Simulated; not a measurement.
# H_S (−1) in a 54-atom cell of CdS (F-43m)

One charge state (−1) of a hydrogen on a lattice site in CdS (F-43m), run in a cell of 54 host atoms with 1 S taken out and 1 H put in.

Method: plane-wave PAW DFT, r2SCAN and PBEsol; relaxation and single points of a defect supercell at fixed charge in a uniform background.

## (1) Starting point

The cell holds 54 atoms: 27 Cd, 26 S and 1 H. Cell: a = 12.471 Å, b = 12.471 Å, c = 12.471 Å, α = 60.0°, β = 60.0°, γ = 60.0°. It derives from CdS (space group F-43m). Nearest the centre at fractional (0.250, 0.583, 0.583): H10 at 0.00 Å, Cd35 at 2.55 Å, Cd29 at 2.55 Å, Cd17 at 2.55 Å, Cd33 at 2.55 Å, S12 at 4.16 Å, S16 at 4.16 Å, S26 at 4.16 Å. The cell carries charge −1.

Coordinates:

```xyz
54
Lattice="0.0000 8.8180 8.8180 8.8180 0.0000 8.8180 8.8180 8.8180 0.0000" Properties=species:S:1:pos:R:3 pbc="T T T"
Cd    0.0000    0.0000    0.0000
S     4.4090    4.4090    4.4090
Cd    2.9393    2.9393    0.0000
S     7.3484    7.3484    4.4090
Cd    5.8787    5.8787    0.0000
S    10.2877   10.2877    4.4090
Cd    2.9393    0.0000    2.9393
S     7.3484    4.4090    7.3484
Cd    5.8787    2.9393    2.9393
H    10.2877    7.3484    7.3484
Cd    8.8180    5.8787    2.9393
S    13.2270   10.2877    7.3484
Cd    5.8787    0.0000    5.8787
S    10.2877    4.4090   10.2877
Cd    8.8180    2.9393    5.8787
S    13.2270    7.3484   10.2877
Cd   11.7574    5.8787    5.8787
S    16.1664   10.2877   10.2877
Cd    0.0000    2.9393    2.9393
S     4.4090    7.3484    7.3484
Cd    2.9393    5.8787    2.9393
S     7.3484   10.2877    7.3484
Cd    5.8787    8.8180    2.9393
S    10.2877   13.2270    7.3484
Cd    2.9393    2.9393    5.8787
S     7.3484    7.3484   10.2877
Cd    5.8787    5.8787    5.8787
S    10.2877   10.2877   10.2877
Cd    8.8180    8.8180    5.8787
S    13.2270   13.2270   10.2877
Cd    5.8787    2.9393    8.8180
S    10.2877    7.3484   13.2270
Cd    8.8180    5.8787    8.8180
S    13.2270   10.2877   13.2270
Cd   11.7574    8.8180    8.8180
S    16.1664   13.2270   13.2270
Cd    0.0000    5.8787    5.8787
S     4.4090   10.2877   10.2877
Cd    2.9393    8.8180    5.8787
S     7.3484   13.2270   10.2877
Cd    5.8787   11.7574    5.8787
S    10.2877   16.1664   10.2877
Cd    2.9393    5.8787    8.8180
S     7.3484   10.2877   13.2270
Cd    5.8787    8.8180    8.8180
S    10.2877   13.2270   13.2270
Cd    8.8180   11.7574    8.8180
S    13.2270   16.1664   13.2270
Cd    5.8787    5.8787   11.7574
S    10.2877   10.2877   16.1664
Cd    8.8180    8.8180   11.7574
S    13.2270   13.2270   16.1664
Cd   11.7574   11.7574   11.7574
S    16.1664   16.1664   16.1664
```

Known beforehand: the electronic dielectric constant, 6.49, and the static one, 10.34, computed on the host (DFPT, PBEsol, on the r2SCAN cell), and a cell off the functional's own equilibrium shifts the ionic part.

The cell's shortest repeat is 12.5 Å.

Spin is on, and the cell's moment is fixed at 2 μB.

## (2) Relaxing the atoms, r2SCAN

Random displacements of about 0.05 Å break the site symmetry at the start, so that the relaxation can reach a distorted minimum if there is one. Forces are taken at one point at (¼, ¼, ¼). The cell holds 1 electron more than the neutral one, with a uniform background that keeps it neutral on the whole. The moment is locked at 2 μB to get this spin state; other moments, where tried, are runs of their own.

Input file qm1_M2.relax/input.yaml:

```yaml
crystal:
  lattice:
    - [0.0, 2.93934323, 2.93934323]
    - [2.93934323, 0.0, 2.93934323]
    - [2.93934323, 2.93934323, 0.0]
  atoms:
    - { symbol: Cd, position: [0.0, 0.0, 0.0] }
    - { symbol: S, position: [0.75, 0.75, 0.75] }
  supercell: [3, 3, 3]
  defects: [{ substitution: { at: 9, symbol: H } }]
total_charge: -1
basis:
  ecutwfc: 500
  xc_grid: 2
hamiltonian:
  xc: r2scan
  pseudopotentials: { kind: paw, paw: { folder: soft_1 } }
kpoints:
  mp_grid: { grid: [1, 1, 1], shift: [0.25, 0.25, 0.25] }
magnetization:
  spin_polarized: true
  initial_magnetization: 2
  spin_locking: { lock_magnetization: hard }
scf:
  occupations: { method: fixed }
  max_iter: 100
output:
  forces: true
  charged_corrections: { epsilon: 6.49, static_epsilon: 10.34 }
relax:
  f_tol: 0.02
  max_steps: 80
  random_displacement: { amplitude: 0.05, seed: 2816 }
checkpoint:
  write: "../qm1_M2.relax.run"
  compress: false
  write_wavefunctions: true
  write_every: 100000
```

Launch:

```bash
$ dft run input.yaml --threads 32 --pin off --max-ram 56524MiB --backend cuda --events-out ev --progress --plain --runs-dir out --max-vram 78GiB
```

What it wrote:

```text
[... repeated set-up lines and file paths are left out, and long positions are rounded to six places ...]
Warning: This run holds its total moment fixed (magnetization.spin_locking.lock_magnetization: hard) and mixes its density by anderson or broyden (scf.mixing.algorithm, typed or taken by auto). Slabs  [...]
Engine: dft, aarch64-unknown-linux-gnu
[...]
Pseudopotential: Cd, paw, valence charge 20, recommended cutoff 500 eV (meta_gga), soft_1/Cd.paw
Pseudopotential: S, paw, valence charge 6, recommended cutoff 500 eV (meta_gga), soft_1/S.paw
Pseudopotential: H, paw, valence charge 1, recommended cutoff 500 eV (meta_gga), soft_1/H.paw
Functional definition: r2SCAN
[...]
Crystal: 54 atoms, lattice volume = 1371.338 Å³
Basis set: ecut = 500 eV, 34717 PW (Γ), exchange–correlation on 192×192×192 points (8 copies of the dense FFT grid, shifted against one another)
[...]
relax step   1: F+E_penalty+E_count = -246838.38006070 eV  Δ(F+E_penalty+E_count) = +0.000e0 eV  max|allowed force component| = 6.468e-1 eV/Å  Δτ_max = 0.0000 Å  (14 SCF iters, dr2 threshold 1.00e-5 e [...]
[... the SCF cycles and remarks between the steps are left out from here to the last step ...]
relax step   7: F+E_penalty+E_count = -246839.64634667 eV  Δ(F+E_penalty+E_count) = -6.896e-2 eV  max|allowed force component| = 8.911e-2 eV/Å  Δτ_max = 0.1849 Å  (8 SCF iters, dr2 threshold 1.79e-5 e [...]
relax step  10: F+E_penalty+E_count = -246839.66827131 eV  Δ(F+E_penalty+E_count) = -1.946e-3 eV  max|allowed force component| = 5.854e-2 eV/Å  Δτ_max = 0.0840 Å  (12 SCF iters, accepted)
[...]
SCF 12 converged in 8 iterations: F = -246839.673725 eV  dr2 = 6.40e-7
[...]
relax step  13: F+E_penalty+E_count = -246839.67372463 eV  Δ(F+E_penalty+E_count) = -2.526e-8 eV  max|allowed force component| = 1.427e-2 eV/Å  Δτ_max = 0.0000 Å  (4 SCF iters, accepted)
[...]
--- Relaxed structure (13 steps of the walk, 12 accepted, 0 SCFs on fresh bases) ---
[...]
```

Run time: 19 s. Hardware: 1 × NVIDIA GB200 with 32 threads of Arm Neoverse V2, shared host; peak memory 3.3 GiB.

Step by step:

| step | energy less that of the first step (eV) | largest force component (eV/Å) |
| --- | --- | --- |
| 1 | 0.0000 | 0.6468 |
| 2 | -0.6766 | 0.2826 |
| 3 | -0.8844 | 0.5248 |
| 4 | -1.0070 | 0.3342 |
| 5 | -1.1065 | 0.2333 |
| 6 | -1.1973 | 0.1917 |
| 7 | -1.2663 | 0.0891 |
| 8 | -1.2863 | 0.0555 |
| 9 | -1.2570 | 0.2259 |
| 10 | -1.2882 | 0.0585 |
| 11 | -1.2890 | 0.0506 |
| 12 | -1.2937 | 0.0143 |
| 13 | -1.2937 | 0.0143 |

Relaxation step 9 was tried and not accepted.

The atoms that moved most (Å, from the sites as typed, ahead of the random displacement, the mean shift of all atoms taken out):

| atom | dx | dy | dz | length |
| --- | --- | --- | --- | --- |
| H10 | 0.004 | 1.050 | -0.001 | 1.050 |
| Cd17 | -0.294 | -0.136 | 0.288 | 0.433 |
| Cd33 | 0.286 | -0.140 | -0.291 | 0.431 |
| S26 | 0.146 | -0.183 | -0.151 | 0.279 |
| S48 | -0.150 | -0.182 | 0.146 | 0.277 |
| Cd29 | 0.167 | 0.112 | 0.166 | 0.261 |
| Cd35 | -0.160 | 0.116 | -0.160 | 0.255 |
| S4 | 0.123 | 0.124 | 0.122 | 0.213 |

The largest force component ends at 0.0143 eV/Å, within the tolerance of 0.02 eV/Å. The energy fell by 1.29 eV, counted from the randomly displaced start.

Neighbours of H10 at the end:

| atom | distance (Å) |
| --- | --- |
| Cd29 | 1.920 |
| Cd35 | 1.926 |
| Cd17 | 3.134 |
| Cd33 | 3.143 |
| S12 | 3.530 |
| S6 | 3.531 |
| S22 | 3.532 |
| S28 | 3.532 |

## (3) Levels and charges at this geometry

The relaxed structure is kept and the sampling changed to a 2×2×2 shifted mesh. This run also reports how far each state near the gap is spread, and the spin density at the nuclei.

The sampling is now a 2×2×2 shifted mesh.

Input file qm1_M2.point/input.yaml:

```yaml
crystal:
  checkpoint: "../qm1_M2.relax.run"
  host: checkpoint
total_charge: -1
basis:
  ecutwfc: 500
  xc_grid: 2
hamiltonian:
  xc: r2scan
  pseudopotentials: { kind: paw, paw: { folder: soft_1 } }
kpoints:
  mp_grid: { grid: [2, 2, 2], shift: [0.5, 0.5, 0.5] }
magnetization:
  spin_polarized: true
  initial_magnetization: 2
  spin_locking: { lock_magnetization: hard }
scf:
  occupations: { method: fermi_dirac, width: 0.01 }
  max_iter: 100
output:
  forces: true
  eigenvalues: true
  charged_corrections:
    epsilon: 6.49
    static_epsilon: 10.34
    defect_position: [0.25, 0.583333, 0.583333]
  eigenstates: { localisation: true }
  populations: true
  efg: {}
checkpoint:
  read: "../qm1_M2.relax.run"
  write: "../qm1_M2.point.run"
  compress: false
  write_wavefunctions: false
  write_every: 100000
```

What it wrote:

```text
[...]
crystal.checkpoint: the structure is that of <dir>, a `relax` run, at its step 13: its result, under r2scan at a charge of -1 e; 54 atoms read, 0 with a starting moment; crystal.structure_sha256 for t [...]
Cd: output.efg is read without spin–orbit coupling, which moves field gradients at and beside such atoms by some per cent and up to a factor of two; PAW files take it under magnetization.noncollinear  [...]
[...]
Crystal: 54 atoms, lattice volume = 1371.338 Å³
Basis set: ecut = 500 eV, 34717 PW (Γ), exchange–correlation on 192×192×192 points (8 copies of the dense FFT grid, shifted against one another)
Bands: 420, of which v1, the nominal top of the filled ones, is band 349 counted from 1 (348 counted from 0)
[...]
k-points: 4 of 8 (time reversal used)
[...]
SCF 1 converged in 13 iterations: F = -246840.866588 eV  dr2 = 9.33e-9
[...]
SCF converged after 13 iterations
[...]
--- Löwdin populations: 54 sites ---
[...]
spilling = 0.007420 (of n_electrons = 698.000000)
[...]
```

Run time: 13 s. Hardware: 1 × NVIDIA GB200 with 32 threads; peak memory 3.8 GiB.

Under r2SCAN at a 2×2×2 shifted mesh the largest force component on this structure is 0.14 eV/Å, so it isn't at rest in these settings.

From eigenstates.tsv, first k-point; energies on the run's zero. The participation number counts the atoms that a state is spread over, of 54; bands count from 0.

| spin | band | energy (eV) | occupation | participation | largest share on | share |
| --- | --- | --- | --- | --- | --- | --- |
| down | 342 | 5.647 | 1.00 | 30.7 | S48 | 0.06 |
| down | 343 | 5.707 | 1.00 | 38.5 | S30 | 0.05 |
| down | 344 | 5.778 | 1.00 | 32.6 | S14 | 0.06 |
| down | 345 | 5.781 | 1.00 | 33.1 | S48 | 0.06 |
| down | 346 | 6.072 | 1.00 | 34.1 | S50 | 0.04 |
| down | 347 | 6.080 | 1.00 | 34.9 | S24 | 0.04 |
| down | 348 | 7.949 | 0.00 | 21.8 | Cd17 | 0.12 |
| down | 349 | 8.568 | 0.00 | 25.0 | Cd17 | 0.11 |
| down | 350 | 9.170 | 0.00 | 23.3 | Cd35 | 0.11 |
| down | 351 | 9.579 | 0.00 | 41.1 | Cd1 | 0.04 |
| down | 352 | 9.602 | 0.00 | 24.4 | Cd33 | 0.11 |
| up | 344 | 5.753 | 1.00 | 33.3 | S14 | 0.05 |
| up | 345 | 5.754 | 1.00 | 32.6 | S48 | 0.06 |
| up | 346 | 6.048 | 1.00 | 33.7 | S24 | 0.05 |
| up | 347 | 6.052 | 1.00 | 33.8 | S42 | 0.04 |
| up | 348 | 7.312 | 1.00 | 9.6 | Cd17 | 0.20 |
| up | 349 | 8.314 | 1.00 | 51.2 | Cd17 | 0.03 |
| up | 350 | 9.070 | 0.00 | 21.5 | Cd35 | 0.12 |
| up | 351 | 9.387 | 0.00 | 13.5 | Cd17 | 0.17 |
| up | 352 | 9.534 | 0.00 | 41.2 | Cd1 | 0.04 |
| up | 353 | 9.659 | 0.00 | 37.7 | Cd49 | 0.08 |
| up | 354 | 9.776 | 0.00 | 39.4 | Cd49 | 0.06 |

Under r2SCAN at the first k-point of a 2×2×2 shifted mesh, the highest filled state is spin up, spread over 51 of 54 atoms, and the lowest empty one, 0.36 eV below it, is spin down, spread over 22 of 54 atoms.

The largest moments in the atoms' spheres: Cd17 0.08, Cd33 0.08, S46 0.05, S8 0.05, S14 0.05, S52 0.05 μB.

Isotropic hyperfine couplings from the contact spin densities (Fermi contact term with core polarisation, no dipolar part), the largest:

| atom | isotope | distance from the centre (Å) | contact spin density (e/Å³) | A (MHz) |
| --- | --- | --- | --- | --- |
| Cd17 | 111Cd | 2.32 | 20.9 | -1472.0 |
| Cd33 | 111Cd | 2.32 | 20.7 | -1462.8 |
| Cd29 | 111Cd | 2.43 | 5.93 | -418.4 |
| Cd35 | 111Cd | 2.44 | 5.89 | -415.7 |
| Cd49 | 111Cd | 6.39 | 4.55 | -321.2 |
| Cd23 | 111Cd | 6.40 | 3.59 | -253.2 |
| Cd41 | 111Cd | 6.40 | 2.39 | -168.6 |
| Cd19 | 111Cd | 6.40 | 2.38 | -167.7 |
| Cd53 | 111Cd | 6.41 | 1.91 | -134.6 |
| Cd31 | 111Cd | 6.40 | 1.90 | -133.8 |

## (4) Single point, PBEsol

PBEsol on the same structure is run to see how far the result rests on the functional, though not on the errors that semilocal functionals share.

Input file qm1_M2.pbesol/input.yaml:

```yaml
crystal:
  checkpoint: "../qm1_M2.relax.run"
  host: checkpoint
total_charge: -1
basis:
  ecutwfc: 420
  xc_grid: 2
hamiltonian:
  xc: pbesol
  pseudopotentials: { kind: paw, paw: { folder: soft_1 }, xc_functional: pbe }
kpoints:
  mp_grid: { grid: [2, 2, 2], shift: [0.5, 0.5, 0.5] }
magnetization:
  spin_polarized: true
  initial_magnetization: 2
  spin_locking: { lock_magnetization: hard }
scf:
  occupations: { method: fermi_dirac, width: 0.01 }
  max_iter: 100
output:
  forces: true
  eigenvalues: true
  charged_corrections:
    epsilon: 6.49
    static_epsilon: 10.34
    defect_position: [0.25, 0.583333, 0.583333]
checkpoint:
  write: "../qm1_M2.pbesol.run"
  compress: false
  write_wavefunctions: false
  write_every: 100000
```

What it wrote:

```text
[...]
Crystal: 54 atoms, lattice volume = 1371.338 Å³
Basis set: ecut = 420 eV, 26813 PW (Γ), exchange–correlation on 180×180×180 points (8 copies of the dense FFT grid, shifted against one another)
[...]
spin=Collinear: Resta preconditioning applied to the charge; magnetization (m = ρ↑ − ρ↓) channel mixes plain (no charge-response kernel on spin).
SCF iter   2: F=—  HF=-244017.104584 eV  |F-HF|=—  |Δ(HF+E_count)|=   9.02e-1  Δρ=8.71e-3 (↑8.36e-3 ↓8.71e-3)  dr2=3.84e0  dr2_m=3.17e-2  M=2.000 μB ∫|m|=2.000 μB  β_m=0.65  ethr=1.08e-3  ⟨swp⟩=2.8  H [...]
[...]
SCF iter   4: F=—  HF=-244016.440759 eV  |F-HF|=—  |Δ(HF+E_count)|=   1.03e-2  Δρ=4.44e-4 (↑4.42e-4 ↓4.44e-4)  dr2=1.38e-2  dr2_m=2.50e-5  M=2.000 μB ∫|m|=2.025 μB  β_m=0.78  ethr=1.41e-5  ⟨swp⟩=2.2   [...]
SCF iter   5: F=—  HF=-244016.456869 eV  |F-HF|=—  |Δ(HF+E_count)|=   1.61e-2  Δρ=1.62e-4 (↑1.62e-4 ↓1.56e-4)  dr2=2.14e-3  dr2_m=3.01e-6  M=2.000 μB ∫|m|=2.027 μB  β_m=0.89  ethr=1.97e-6  ⟨swp⟩=2.0   [...]
[...]
SCF 1 converged in 10 iterations: F = -244016.462418 eV  dr2 = 4.30e-8
[...]
SCF converged after 10 iterations
[...]
```

It took 4.1 s on 1 × NVIDIA GB200 with 32 threads; peak memory 1.7 GiB; 19 s of CPU time.

Under PBEsol at a 2×2×2 shifted mesh the largest force component on this structure is 0.13 eV/Å, so it isn't at rest in these settings.

The largest moments in the atoms' spheres: Cd17 0.08, Cd33 0.08, S46 0.05, S8 0.05, S52 0.05, S14 0.05 μB.

From the caveats of place-levels on the r2SCAN run of this state at a 2×2×2 shifted mesh, each cut to its opening words:

- charge −1 (2 μB): how wide its charge is, is not read beside other atoms or cores, and a band state would take no correction
- charge −1 (2 μB): a band-filling correction moves a carrier to the host's band edge, which changes its energy by -0.986 eV
- charge −1 (2 μB): the host's ions (past the first shell or, of a walk that freed a part, those that it held) aren't shown at rest: they stand up to 0.271 Å off their sites, 1.45 [...]
- charge −1 (2 μB): its moments are held at its close (magnetization.spin_locking), by a field of 0.425 eV a Bohr magneton, and its energy and levels are of the state that this [...]
- charge −1 (2 μB): flagged: stability check not made

## (5) Outcome

| Quantity | Value |
| --- | --- |
| charge | −1 |
| total moment | 2.00 μB, locked in the input |
| energy gained in the first finished relaxation of this state as set up | 1.29 eV, from the randomly displaced start |
| largest displacement from the ideal sites (r2SCAN) | 1.05 Å |
| neighbours of H10 (r2SCAN) | Cd 1.92, Cd 1.93, Cd 3.13, Cd 3.14, S 3.53, S 3.53, S 3.53, S 3.53 Å |
| move of H10 off its site | 1.05 Å |
| highest filled state at the first k-point | spin up, spread over 51 of 54 atoms |
| lowest empty state at the first k-point | 0.36 eV below it, spin down, spread over 22 of 54 atoms |

**Reading.** At charge −1 the cell relaxes by 1.29 eV from its start (a figure that depends in part on that start) in its first finished relaxation; after the last one (r2SCAN) atoms stand up to 1.05 Å from the ideal sites; at the first k-point the highest filled state is spread over 51 of 54 atoms and the lowest empty one lies 0.36 eV below it. place-levels (r2SCAN) holds charge −1 at 2 μB (lowest) and 0 μB (0.06 eV over the lowest), and puts (0/−1) at 2.07 eV (with band filling) above the valence top, with a gap of 1.54 eV. The energy fell by 1.294 eV from the randomly displaced start; against the sites as typed, H10 ends farthest off, by 1.05 Å, once the mean shift is taken out. H10 ends 1.05 Å from where it was put, so the defect's name tells the start alone. Under r2SCAN at a 2×2×2 shifted mesh the largest force component on this structure is 0.14 eV/Å, so it isn't at rest in these settings. Against a neutral run at the same places, place-levels reads the difference in charge as wide (2.76 Å where it is widest against the cell, wide from 1.76 Å); the carrier so read can be that of either run. Under r2SCAN at a 2×2×2 shifted mesh, the place-levels run that reads this state adds a band-filling term of -0.99 eV, which it does where it finds carriers beyond a band edge of the host. Under r2SCAN the spin or a carrier reads as spread out; as far as it is, those hyperfine couplings shrink as the cell grows and aren't those of a centre alone. What this leaves open: r2SCAN makes the gap too small and tends to spread out bound carriers; spin–orbit coupling, which can matter with heavy atoms, is left out; force components of up to 0.14 eV/Å remain in a run at the final settings.

[Logs are printed without paths, hosts, clocks, repeated set-up lines and the standing remarks that a program may print on its own settings, such as how far it seeks lower states.]

[Hosts, paths, dates, database ids (printed as entryN), source tags and the programs' standing remarks are cut or masked in the printed files.]

[A defect's name tells the site on which it was built; relaxed atoms can leave that site.]

[For some hosts the program warned that the k-mesh of the response run may be too coarse for force constants and the static dielectric constant; such warnings are not shown here.]
